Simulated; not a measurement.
Records of electronic-structure calculations.

## NaErS2: spectral function in the small cell's zone

The structure is trigonal, space group R-3m (No. 166). The conventional cell has a = 3.933 Å, b = 3.933 Å, c = 19.800 Å, α = 90.00°, β = 90.00°, γ = 120.00°. Nearest to Er lie 6 S at 2.72 Å. S has 3 Er at 2.72 Å and 3 Na at 2.90 Å nearest. Nearest to Na lie 6 S at 2.90 Å. Farther neighbours and most contacts between anions are not listed.

```
method                                                                                                  : DFT, LDA+U, plane-wave PAW, default files, scalar-relativistic
program                                                                                                 : unnamed code
settings                                                                                                : cutoff 420 eV, 8×8×8 k-mesh, Fermi-Dirac occupations, smearing width 0.02 eV, collinear spin, photon energies (21.2, 60, 1486.7, 8047.8) eV, gaussian fwhm 0.6 eV, lorentzian fwhm at zero 0.2 eV, lorentzian slope 0.08 eV per eV, sample temperature 300 K, light linear, emission gaussian fwhm 0.5 eV, DOS k mesh 10×10×10, DOS method tetrahedron, spectral half width 0.08 eV, supercell matrix ([-1, 2, 0], [0, 2, -1], [-1, 2, -1]), paw, starting moments 3 0 0 0 μB
cost                                                                                                    : 1 run, 1.7 min in all on 2 threads of Arm Neoverse V1, shared host (the runs of this entry)
notes                                                                                                   : In doubt: a part-filled 4f shell, where there is one, can sit in one of many states, so energies may not be the lowest and differences between runs may mislead; derivatives with an open 4f shell can jump between states, which bears on forces and vibrations. The run is spin-polarised, with a total moment of 3.00 μB a cell (absolute 3.01). The program’s warnings: given moment on shells and stability check not made. Band theory can’t give the multiplets or the screened and unscreened peaks that open f shells show in photoemission, so the f part is a rough guide. [rest of the remark cut]
least gap of the main run, on its meshes and path                                                       : 1.20 eV
valence top among the solved points                                                                     : 0.00 eV, weight 0.95 at (0.00, 0.00, 0.00) of the small cell's zone
conduction bottom among the solved points                                                               : 1.20 eV, weight 0.50 at (0.00, 0.49, 0.50) of the small cell's zone
weight of the stored levels near the edges (6 eV each way at most) held by levels of under half a state : 23 %, in 11.6 levels a point
strongest listed peak within 13 eV of the zero, at 1486.7 eV                                            : 7.0 eV binding, mostly Er 4f
strongest listed peak within 13 eV of the zero, at 21.2 eV                                              : 1.5 eV binding, mostly S 3p
Er 4f centre of the filled part                                                                         : -6.42 eV (11.1 states an atom)
```

In NaErS2, 25 % of the unfolded weight of the stored levels near the edges (6 eV each way at most) lies in levels of weight 0.8 or more, which follow one band of the small cell, and 23 % in levels under 0.5; close or degenerate levels can share a band's weight without a visible splitting, and the cell has a gap of 1.20 eV. At 21.2 eV the valence spectrum has its highest listed peak within 9.35 eV at 1.5 eV (S 3p).

[Logs are printed without paths, hosts, clocks, repeated set-up lines and the standing remarks that a program may print on its own settings, such as how far it seeks lower states.]

[Hosts, paths, dates, database ids (printed as entryN), source tags and the programs' standing remarks are cut or masked in the printed files.]

[Maps of the electrostatic potential energy from the program leave out the sawtooth potential of an applied field or a dipole correction, so their vacuum need not be flat; work functions include it.]
